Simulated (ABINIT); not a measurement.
# Beyond one shot: CuCl (Nantokite), part 2 of 4

How far does self-consistency move the gap of CuCl (Nantokite)?

ABINIT 10.8.3; PBE and many-body steps on it, plane waves. Known limits of the many-body steps: not at the basis limit; d shell near the gap, gap tends to lie low; coarse k mesh.

So far. Step 4 (G0W0): The gap on the mesh goes from 0.53 eV to 1.14 eV, a correction of +0.60 eV. Step 5 (QSGW, cycle 1): Against G0W0 in ABINIT (4×4×4 mesh, 77 bands, screening to 136.1 eV, Godby-Needs plasmon pole), the gap moves by +0.166 eV.

The database entry behind the starting cell differs from later determinations by our own check (0.1 to 0.3 % short, probably kX units), so it need not match the best structure at ambient conditions.

In doubt: a PseudoDojo file used here is known to give poor structures and forces, which bears on pressures, cells, forces and phonons.

**6. Screening, 4×4×4 mesh, 77 bands, screening to 136.1 eV**

This step: RPA screening on PBE, plane waves, norm-conserving pseudopotentials.

run.abi reads:

```
acell 3*1.0 Angstrom
rprim 
  -0.000000000000 2.702850000000 2.702850000000
  2.702850000000 -0.000000000000 2.702850000000
  2.702850000000 2.702850000000 -0.000000000000
ntypat 2
znucl 29 17
natom 2
typat 1 2
xred 
  0.000000000000 0.000000000000 0.000000000000
  0.250000000000 0.250000000000 0.250000000000
pp_dirpath "pseudos"
pseudos "Cu.upf, Cl.upf"
ecut 42
ngkpt 4 4 4
nshiftk 1
shiftk 0 0 0
kptopt 1
chksymbreak 0
istwfk *1
occopt 1
irdwfk 1
optdriver 3
nband 77
ecuteps 5
inclvkb 2
awtr 1
symchi 1
gwcalctyp 28
mbpt_sciss 1.025 eV
nqptdm 1
qptdm 
  0 0 0
indata_prefix "in"
outdata_prefix "out"
tmpdata_prefix "tmp"
```

Command:

```console
$ OMP_NUM_THREADS=1 mpirun -n 4 abinit run.abi > log
```

Log:

```text
.Version 10.8.3 of ABINIT. v10.8.2 released Aug 2026.

 Symmetries : space group F-4 3 m (#216); Bravais cF (face-center cubic)
[... echo of the input left out ...]
== DATASET  1 ==================================================================
-   mpi_nproc: 4, omp_nthreads: 1 (-1 if OMP is not activated)

--- !DatasetInfo
iteration_state: {dtset: 1, }
dimensions: {natom: 2, nkpt: 8, mband: 77, nsppol: 1, nspinor: 1, nspden: 1, mpw: 3490, }
cutoff_energies: {ecut:  42.0, pawecutdg:  -1.0, }
electrons: {nelect:   2.60000000E+01, charge:   0.00000000E+00, occopt:   1.00000000E+00, tsmear:   1.00000000E-02, }

 SCREENING: Calculation of the susceptibility and dielectric matrices

 Based on a program developped by R.W. Godby, V. Olevano, G. Onida, and L. Reining.
 Incorporated in ABINIT by V. Olevano, G.-M. Rignanese, and M. Torrent.
.Using double precision arithmetic ; gwpc =  8

[... cell and pseudopotentials left out ...]
--------------------------------------------------------------------------------

 ==== K-mesh for the wavefunctions ====
 Number of points in the irreducible wedge :     8
[... list of points left out ...]
 Together with 24 symmetry operations and time-reversal symmetry
 yields    64 points in the full Brillouin Zone.

 ==== Q-mesh for the screening function ====
 Number of points in the irreducible wedge :     8
[... list of points left out ...]
 Together with 24 symmetry operations and time-reversal symmetry
 yields    64 points in the full Brillouin Zone.

 setmesh: FFT mesh size selected  =    27x   27x   27
          total number of points  =        19683

 vcoul_init : cutoff-mode = AUXILIARY_FUNCTION
 q-points for optical limit:   1
     1)      0.000010    0.000020    0.000030

 Dielectric matrix will be calculated only for some
 selected q points provided by the user through the input variables
 nqptdm and qptdm

- screening: taking advantage of time-reversal symmetry
- Maximum band index for partially occupied states nbvw = 13
- Remaining bands to be divided among processors   nbcw = 64
- Number of bands treated by each node ~16

 rdqps: reading QP wavefunctions of the previous step
        looking for file in_QPS
 file not found, 1st iteration initialized with KS eigenelements

 screening : performing a first self-consistency
 update of the energies in W by a scissor operator
 applying a scissor operator of [eV] :   1.025

 Number of electrons calculated from density =   26.0000; Expected =   26.0000
 average of density, n =  0.097562
 r_s =    1.3475
 omega_plasma =   30.1298 [eV]

 calculating chi0 at frequencies [eV] :
  1    0.000000E+00    0.000000E+00
  2    0.000000E+00    3.012979E+01

--------------------------------------------------------------------------------
  q-point number  1        q = ( 0.000000, 0.000000, 0.000000) [r.l.u.]
--------------------------------------------------------------------------------
[... chi0 elements left out ...]
 For q-point:  0.000010 0.000020 0.000030
  dielectric constant =   7.7365
  dielectric constant without local fields =   8.0754

  Average fulfillment of the sum rule on Im[epsilon] for q-point    1 :     42.09  [%]
[... wings left out ...]
== END DATASET(S) ==============================================================
================================================================================

 -outvars: echo values of variables after computation  --------
           etotal      0.0000000000E+00
            nband          77
             nkpt           8
          spgroup         216
 [... the other variables as echoed above ...]

 Calculation completed.
```

Wall time 4 s (4 MPI ranks of Arm Neoverse V2, shared host); peak memory 0.52 GiB.

This step gave:

```
ε∞ with local fields, on this mesh, along the program's q direction : 7.737
the same without local fields                                       : 8.075
plasma frequency                                                    : 30.13 eV
plane waves in the screening matrix                                 : 137
```

This screening uses the functional's bands under a rigid shift, the mean opening of the cycle before.

**7. Screening, 4×4×4 mesh, 77 bands, screening to 136.1 eV**

This step: RPA screening on PBE from quasiparticle energies and orbitals, plane waves, norm-conserving pseudopotentials.

Changes to run.abi since step 6:

```diff
@@ -29,7 +29,13 @@
 symchi 1
+irdqps 1
 gwcalctyp 28
-mbpt_sciss 1.025 eV
-nqptdm 1
+nqptdm 7
 qptdm 
-  0 0 0
+  0.2500000000 0.0000000000 0.0000000000
+  0.5000000000 0.0000000000 0.0000000000
+  0.2500000000 0.2500000000 0.0000000000
+  0.5000000000 0.2500000000 0.0000000000
+  -0.2500000000 0.2500000000 0.0000000000
+  0.5000000000 0.5000000000 0.0000000000
+  -0.2500000000 0.5000000000 0.2500000000
 indata_prefix "in"
```

mrgscr.stdin reads:

```
2
merged
q0_SCR
out_SCR
1
```

Command:

```console
$ OMP_NUM_THREADS=1 mpirun -n 4 abinit run.abi > log; mrgscr < mrgscr.stdin
```

Log:

```text
.Version 10.8.3 of ABINIT. v10.8.2 released Aug 2026.

 Symmetries : space group F-4 3 m (#216); Bravais cF (face-center cubic)
[... echo of the input left out ...]
== DATASET  1 ==================================================================
-   mpi_nproc: 4, omp_nthreads: 1 (-1 if OMP is not activated)

--- !DatasetInfo
iteration_state: {dtset: 1, }
dimensions: {natom: 2, nkpt: 8, mband: 77, nsppol: 1, nspinor: 1, nspden: 1, mpw: 3490, }
cutoff_energies: {ecut:  42.0, pawecutdg:  -1.0, }
[...]
q-point number  1        q = ( 0.250000, 0.000000, 0.000000) [r.l.u.]
--------------------------------------------------------------------------------
[... chi0 elements left out ...]
  Average fulfillment of the sum rule on Im[epsilon] for q-point    2 :     54.94  [%]

--------------------------------------------------------------------------------
  q-point number  2        q = ( 0.500000, 0.000000, 0.000000) [r.l.u.]
--------------------------------------------------------------------------------
[... chi0 elements left out ...]
  Average fulfillment of the sum rule on Im[epsilon] for q-point    3 :     49.89  [%]

 [... 5 further q-points ...]
```

It took 11 s on 4 MPI ranks; peak memory 0.6 GiB.

This step gave:

| Quantity | Value |
| --- | --- |
| plasma frequency | 30.13 eV |
| plane waves in the screening matrix | 137 |

This screening reads the quasiparticle levels of the cycle before.

**8. QSGW, cycle 2**

The corrected levels of the last cycle go back in.

This step: QSGW on PBE, plane waves, norm-conserving pseudopotentials.

Changes to run.abi since step 7:

```diff
@@ -23,12 +23,10 @@
 irdwfk 1
-optdriver 3
+optdriver 4
 nband 77
-ecuteps 5
-inclvkb 2
-awtr 1
-symchi 1
-irdqps 1
 gwcalctyp 28
-nqptdm 7
-qptdm 
+ecutsigx 42
+symsigma 0
+nkptgw 8
+kptgw 
+  0.0000000000 0.0000000000 0.0000000000
   0.2500000000 0.0000000000 0.0000000000
@@ -40,2 +38,16 @@
   -0.2500000000 0.5000000000 0.2500000000
+bdgw 
+  6 23
+  6 23
+  6 23
+  6 23
+  6 23
+  6 23
+  6 23
+  6 23
+ecuteps 5
+irdscr 1
+ppmodel 1
+irdqps 1
+rhoqpmix 0.3
 indata_prefix "in"
```

Command:

```console
$ OMP_NUM_THREADS=1 mpirun -n 4 abinit run.abi > log
```

Log:

```text
.Version 10.8.3 of ABINIT. v10.8.2 released Aug 2026.

 Symmetries : space group F-4 3 m (#216); Bravais cF (face-center cubic)
[... echo of the input left out ...]
== DATASET  1 ==================================================================
-   mpi_nproc: 4, omp_nthreads: 1 (-1 if OMP is not activated)

--- !DatasetInfo
iteration_state: {dtset: 1, }
dimensions: {natom: 2, nkpt: 8, mband: 77, nsppol: 1, nspinor: 1, nspden: 1, mpw: 3490, }
cutoff_energies: {ecut:  42.0, pawecutdg:  -1.0, }
[...]
.  kptgw no:  3; Maximum DeltaE = (   0.307  -0.002) for band index:  5
[...]
.  kptgw no:  7; Maximum DeltaE = (  -0.214   0.003) for band index:  6
.  kptgw no:  8; Maximum DeltaE = (  -0.193  -0.001) for band index:  6

== END DATASET(S) ==============================================================
================================================================================

 -outvars: echo values of variables after computation  --------
           etotal      0.0000000000E+00
            nband          77
             nkpt           8
          spgroup         216
 [... the other variables as echoed above ...]

 Calculation completed.
```

Elapsed: 1.9 min, on 4 MPI ranks; peak memory 1.5 GiB; 7.5 min of CPU time.

Numbers from this step:

| Quantity | Value |
| --- | --- |
| quasiparticle gap on the mesh | 1.801 eV |
| gap of the density functional on the mesh | 0.5333 eV |
| k of the valence top | 0, 0, 0 |
| k of the conduction bottom | 0, 0, 0 |
| least direct quasiparticle gap on the computed points | 1.801 eV |

Against the cycle before, the gap moves by +0.499 eV.

**9. Screening, 4×4×4 mesh, 77 bands, screening to 136.1 eV**

This step: RPA screening on PBE, plane waves, norm-conserving pseudopotentials.

run.abi reads:

```
acell 3*1.0 Angstrom
rprim 
  -0.000000000000 2.702850000000 2.702850000000
  2.702850000000 -0.000000000000 2.702850000000
  2.702850000000 2.702850000000 -0.000000000000
ntypat 2
znucl 29 17
natom 2
typat 1 2
xred 
  0.000000000000 0.000000000000 0.000000000000
  0.250000000000 0.250000000000 0.250000000000
pp_dirpath "pseudos"
pseudos "Cu.upf, Cl.upf"
ecut 42
ngkpt 4 4 4
nshiftk 1
shiftk 0 0 0
kptopt 1
chksymbreak 0
istwfk *1
occopt 1
irdwfk 1
optdriver 3
nband 77
ecuteps 5
inclvkb 2
awtr 1
symchi 1
gwcalctyp 28
mbpt_sciss 1.557 eV
nqptdm 1
qptdm 
  0 0 0
indata_prefix "in"
outdata_prefix "out"
tmpdata_prefix "tmp"
```

Log:

```text
.Version 10.8.3 of ABINIT. v10.8.2 released Aug 2026.

 Symmetries : space group F-4 3 m (#216); Bravais cF (face-center cubic)
[... echo of the input left out ...]
== DATASET  1 ==================================================================
-   mpi_nproc: 4, omp_nthreads: 1 (-1 if OMP is not activated)

--- !DatasetInfo
iteration_state: {dtset: 1, }
dimensions: {natom: 2, nkpt: 8, mband: 77, nsppol: 1, nspinor: 1, nspden: 1, mpw: 3490, }
cutoff_energies: {ecut:  42.0, pawecutdg:  -1.0, }
[...]
[... chi0 elements left out ...]
 For q-point:  0.000010 0.000020 0.000030
  dielectric constant =   6.6210
  dielectric constant without local fields =   6.9470

  Average fulfillment of the sum rule on Im[epsilon] for q-point    1 :     42.73  [%]
[... wings left out ...]
== END DATASET(S) ==============================================================
================================================================================

 -outvars: echo values of variables after computation  --------
           etotal      0.0000000000E+00
            nband          77
             nkpt           8
          spgroup         216
 [... the other variables as echoed above ...]

 Calculation completed.
```

The job ended after 4 s (4 MPI ranks; peak memory 0.52 GiB).

Numbers from this step:

```
ε∞ with local fields, on this mesh, along the program's q direction : 6.621
the same without local fields                                       : 6.947
plasma frequency                                                    : 30.13 eV
plane waves in the screening matrix                                 : 137
```

This screening uses the functional's bands under a rigid shift, the mean opening of the cycle before.

**10. Screening, 4×4×4 mesh, 77 bands, screening to 136.1 eV**

This step: RPA screening on PBE from quasiparticle energies and orbitals, plane waves, norm-conserving pseudopotentials.

Changes to run.abi since step 9:

```diff
@@ -29,7 +29,13 @@
 symchi 1
+irdqps 1
 gwcalctyp 28
-mbpt_sciss 1.557 eV
-nqptdm 1
+nqptdm 7
 qptdm 
-  0 0 0
+  0.2500000000 0.0000000000 0.0000000000
+  0.5000000000 0.0000000000 0.0000000000
+  0.2500000000 0.2500000000 0.0000000000
+  0.5000000000 0.2500000000 0.0000000000
+  -0.2500000000 0.2500000000 0.0000000000
+  0.5000000000 0.5000000000 0.0000000000
+  -0.2500000000 0.5000000000 0.2500000000
 indata_prefix "in"
```

mrgscr.stdin is that of step 7.

Command:

```console
$ OMP_NUM_THREADS=1 mpirun -n 4 abinit run.abi > log; mrgscr < mrgscr.stdin
```

Log:

```text
.Version 10.8.3 of ABINIT. v10.8.2 released Aug 2026.

 Symmetries : space group F-4 3 m (#216); Bravais cF (face-center cubic)
[... echo of the input left out ...]
== DATASET  1 ==================================================================
-   mpi_nproc: 4, omp_nthreads: 1 (-1 if OMP is not activated)

--- !DatasetInfo
iteration_state: {dtset: 1, }
dimensions: {natom: 2, nkpt: 8, mband: 77, nsppol: 1, nspinor: 1, nspden: 1, mpw: 3490, }
cutoff_energies: {ecut:  42.0, pawecutdg:  -1.0, }
[...]
q-point number  1        q = ( 0.250000, 0.000000, 0.000000) [r.l.u.]
--------------------------------------------------------------------------------
[... chi0 elements left out ...]
  Average fulfillment of the sum rule on Im[epsilon] for q-point    2 :     55.43  [%]

--------------------------------------------------------------------------------
  q-point number  2        q = ( 0.500000, 0.000000, 0.000000) [r.l.u.]
--------------------------------------------------------------------------------
[... chi0 elements left out ...]
  Average fulfillment of the sum rule on Im[epsilon] for q-point    3 :     50.21  [%]

 [... 5 further q-points ...]
```

Run time: 11 s. Hardware: 4 MPI ranks; peak memory 0.6 GiB.

Numbers from this step:

- plasma frequency: 30.13 eV
- plane waves in the screening matrix: 137

This screening reads the quasiparticle levels of the cycle before.

**11. QSGW, cycle 3**

This step: QSGW on PBE, plane waves, norm-conserving pseudopotentials.

Changes to run.abi since step 10:

```diff
@@ -23,12 +23,10 @@
 irdwfk 1
-optdriver 3
+optdriver 4
 nband 77
-ecuteps 5
-inclvkb 2
-awtr 1
-symchi 1
-irdqps 1
 gwcalctyp 28
-nqptdm 7
-qptdm 
+ecutsigx 42
+symsigma 0
+nkptgw 8
+kptgw 
+  0.0000000000 0.0000000000 0.0000000000
   0.2500000000 0.0000000000 0.0000000000
@@ -40,2 +38,16 @@
   -0.2500000000 0.5000000000 0.2500000000
+bdgw 
+  6 23
+  6 23
+  6 23
+  6 23
+  6 23
+  6 23
+  6 23
+  6 23
+ecuteps 5
+irdscr 1
+ppmodel 1
+irdqps 1
+rhoqpmix 0.3
 indata_prefix "in"
```

Command:

```console
$ OMP_NUM_THREADS=1 mpirun -n 4 abinit run.abi > log
```

Log:

```text
.Version 10.8.3 of ABINIT. v10.8.2 released Aug 2026.

 Symmetries : space group F-4 3 m (#216); Bravais cF (face-center cubic)
[... echo of the input left out ...]
== DATASET  1 ==================================================================
-   mpi_nproc: 4, omp_nthreads: 1 (-1 if OMP is not activated)

--- !DatasetInfo
iteration_state: {dtset: 1, }
dimensions: {natom: 2, nkpt: 8, mband: 77, nsppol: 1, nspinor: 1, nspden: 1, mpw: 3490, }
cutoff_energies: {ecut:  42.0, pawecutdg:  -1.0, }
[...]
.  kptgw no:  3; Maximum DeltaE = (   0.097  -0.011) for band index:  5
[...]
.  kptgw no:  7; Maximum DeltaE = (  -0.106   0.001) for band index:  6
.  kptgw no:  8; Maximum DeltaE = (  -0.106   0.004) for band index:  7

== END DATASET(S) ==============================================================
================================================================================

 -outvars: echo values of variables after computation  --------
           etotal      0.0000000000E+00
            nband          77
             nkpt           8
          spgroup         216
 [... the other variables as echoed above ...]

 Calculation completed.
```

It took 1.9 min on 4 MPI ranks; peak memory 1.5 GiB; 7.5 min of CPU time.

This step gave:

- quasiparticle gap on the mesh: 2.192 eV
- gap of the density functional on the mesh: 0.5333 eV
- k of the valence top: 0, 0, 0
- k of the conduction bottom: 0, 0, 0
- least direct quasiparticle gap on the computed points: 2.192 eV

Against the cycle before, the gap moves by +0.391 eV.

**12. Screening, 4×4×4 mesh, 77 bands, screening to 136.1 eV**

This step: RPA screening on PBE, plane waves, norm-conserving pseudopotentials.

run.abi reads:

```
acell 3*1.0 Angstrom
rprim 
  -0.000000000000 2.702850000000 2.702850000000
  2.702850000000 -0.000000000000 2.702850000000
  2.702850000000 2.702850000000 -0.000000000000
ntypat 2
znucl 29 17
natom 2
typat 1 2
xred 
  0.000000000000 0.000000000000 0.000000000000
  0.250000000000 0.250000000000 0.250000000000
pp_dirpath "pseudos"
pseudos "Cu.upf, Cl.upf"
ecut 42
ngkpt 4 4 4
nshiftk 1
shiftk 0 0 0
kptopt 1
chksymbreak 0
istwfk *1
occopt 1
irdwfk 1
optdriver 3
nband 77
ecuteps 5
inclvkb 2
awtr 1
symchi 1
gwcalctyp 28
mbpt_sciss 1.954 eV
nqptdm 1
qptdm 
  0 0 0
indata_prefix "in"
outdata_prefix "out"
tmpdata_prefix "tmp"
```

Log:

```text
.Version 10.8.3 of ABINIT. v10.8.2 released Aug 2026.

 Symmetries : space group F-4 3 m (#216); Bravais cF (face-center cubic)
[... echo of the input left out ...]
== DATASET  1 ==================================================================
-   mpi_nproc: 4, omp_nthreads: 1 (-1 if OMP is not activated)

--- !DatasetInfo
iteration_state: {dtset: 1, }
dimensions: {natom: 2, nkpt: 8, mband: 77, nsppol: 1, nspinor: 1, nspden: 1, mpw: 3490, }
cutoff_energies: {ecut:  42.0, pawecutdg:  -1.0, }
[...]
[... chi0 elements left out ...]
 For q-point:  0.000010 0.000020 0.000030
  dielectric constant =   6.0609
  dielectric constant without local fields =   6.3763

  Average fulfillment of the sum rule on Im[epsilon] for q-point    1 :     43.21  [%]
[... wings left out ...]
== END DATASET(S) ==============================================================
================================================================================

 -outvars: echo values of variables after computation  --------
           etotal      0.0000000000E+00
            nband          77
             nkpt           8
          spgroup         216
 [... the other variables as echoed above ...]

 Calculation completed.
```

Run time: 4 s. Hardware: 4 MPI ranks; peak memory 0.52 GiB.

This step gave:

```yaml
eps_infinity_with_local_fields_on_this_mesh_along_the_program_s_q_direction: 6.061
the_same_without_local_fields: 6.376
plasma_frequency: 30.13 eV
plane_waves_in_the_screening_matrix: 137
```

This screening uses the functional's bands under a rigid shift, the mean opening of the cycle before.

**13. Screening, 4×4×4 mesh, 77 bands, screening to 136.1 eV**

This step: RPA screening on PBE from quasiparticle energies and orbitals, plane waves, norm-conserving pseudopotentials.

Changes to run.abi since step 12:

```diff
@@ -29,7 +29,13 @@
 symchi 1
+irdqps 1
 gwcalctyp 28
-mbpt_sciss 1.954 eV
-nqptdm 1
+nqptdm 7
 qptdm 
-  0 0 0
+  0.2500000000 0.0000000000 0.0000000000
+  0.5000000000 0.0000000000 0.0000000000
+  0.2500000000 0.2500000000 0.0000000000
+  0.5000000000 0.2500000000 0.0000000000
+  -0.2500000000 0.2500000000 0.0000000000
+  0.5000000000 0.5000000000 0.0000000000
+  -0.2500000000 0.5000000000 0.2500000000
 indata_prefix "in"
```

mrgscr.stdin is that of step 10.

Command:

```console
$ OMP_NUM_THREADS=1 mpirun -n 4 abinit run.abi > log; mrgscr < mrgscr.stdin
```

Log:

```text
.Version 10.8.3 of ABINIT. v10.8.2 released Aug 2026.

 Symmetries : space group F-4 3 m (#216); Bravais cF (face-center cubic)
[... echo of the input left out ...]
== DATASET  1 ==================================================================
-   mpi_nproc: 4, omp_nthreads: 1 (-1 if OMP is not activated)

--- !DatasetInfo
iteration_state: {dtset: 1, }
dimensions: {natom: 2, nkpt: 8, mband: 77, nsppol: 1, nspinor: 1, nspden: 1, mpw: 3490, }
cutoff_energies: {ecut:  42.0, pawecutdg:  -1.0, }
[...]
q-point number  1        q = ( 0.250000, 0.000000, 0.000000) [r.l.u.]
--------------------------------------------------------------------------------
[... chi0 elements left out ...]
  Average fulfillment of the sum rule on Im[epsilon] for q-point    2 :     55.60  [%]

--------------------------------------------------------------------------------
  q-point number  2        q = ( 0.500000, 0.000000, 0.000000) [r.l.u.]
--------------------------------------------------------------------------------
[... chi0 elements left out ...]
  Average fulfillment of the sum rule on Im[epsilon] for q-point    3 :     50.29  [%]

 [... 5 further q-points ...]
```

The job ended after 11 s (4 MPI ranks; peak memory 0.6 GiB).

This step gave:

```yaml
plasma_frequency: 30.13 eV
plane_waves_in_the_screening_matrix: 137
```

This screening reads the quasiparticle levels of the cycle before.

(Continued in part 3 of 4.)

[Paths, hosts, dates, memory and timing lines, banners, echoed tables and standing remarks are left out of the program output.]

[Logs are printed without paths, hosts, clocks, repeated set-up lines and the standing remarks that a program may print on its own settings, such as how far it seeks lower states.]

[Runs of the session that timed out or met a known fault of the program may be left out.]

[Hosts, paths, dates, database ids (printed as entryN), source tags and the programs' standing remarks are cut or masked in the printed files.]

[G0W0 gaps are taken among the corrected bands and points alone; a level outside them can change the order at an edge.]

[Where the unnamed code stands beside ABINIT at settings called matched, ABINIT's density can come from a denser mesh and the files from another edition; pairs whose starting gaps differed by over 0.03 eV were left out, so agreement reads better than it is.]
